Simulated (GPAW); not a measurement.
Records of electronic-structure calculations.

```cif
data_k2s
_symmetry_space_group_name_H-M 'Fm-3m'
_symmetry_Int_Tables_number 225
_cell_length_a 7.3910
_cell_length_b 7.3910
_cell_length_c 7.3910
_cell_angle_alpha 90.000
_cell_angle_beta 90.000
_cell_angle_gamma 90.000
_cell_volume 403.75
loop_
_atom_site_label
_atom_site_type_symbol
_atom_site_symmetry_multiplicity
_atom_site_Wyckoff_symbol
_atom_site_fract_x
_atom_site_fract_y
_atom_site_fract_z
_atom_site_occupancy
K1 K 8 c 0.25000 0.75000 0.75000 1
S1 S 4 a 0.00000 0.00000 0.00000 1
_calc_subject 'A GW chain in GPAW: K2S (Fm-3m)'
_calc_method 'DFT, PBE, plane waves, PAW (and 1 further level or step)'
_calc_program 'GPAW 26.7.0'
_calc_settings_of_one_run 'cutoff 450 eV, GPAW PAW setups 1.2.1 data release, 4×4×4 k-mesh, nbands 349'
_calc_cost '4 runs, 1.8 min in all on 4 MPI ranks of Arm Neoverse V2, shared host (the runs of this entry)'
_calc_notes 'The cell and positions come from the Crystallography Open Database and are kept as given unless a step says otherwise. Bands and cutoff are finite, so the gap is not at the basis limit. The miss can reach some tenths of an eV and take either sign; the mesh is an error of its own.'
_calc_pbe_gap '2.40 eV, indirect'
_calc_g0w0_gap_on_the_mesh '3.88 eV'
_calc_gw_settings '4×4×4 mesh, 157 bands, screening to 78 eV, Godby-Needs plasmon pole'
_calc_known_limits 'not at the basis limit'
```

[Paths, hosts, dates, memory and timing lines, banners, echoed tables and standing remarks are left out of the program output.]

[Logs are printed without paths, hosts, clocks, repeated set-up lines and the standing remarks that a program may print on its own settings, such as how far it seeks lower states.]

[Runs of the session that timed out or met a known fault of the program may be left out.]

[Hosts, paths, dates, database ids (printed as entryN), source tags and the programs' standing remarks are cut or masked in the printed files.]
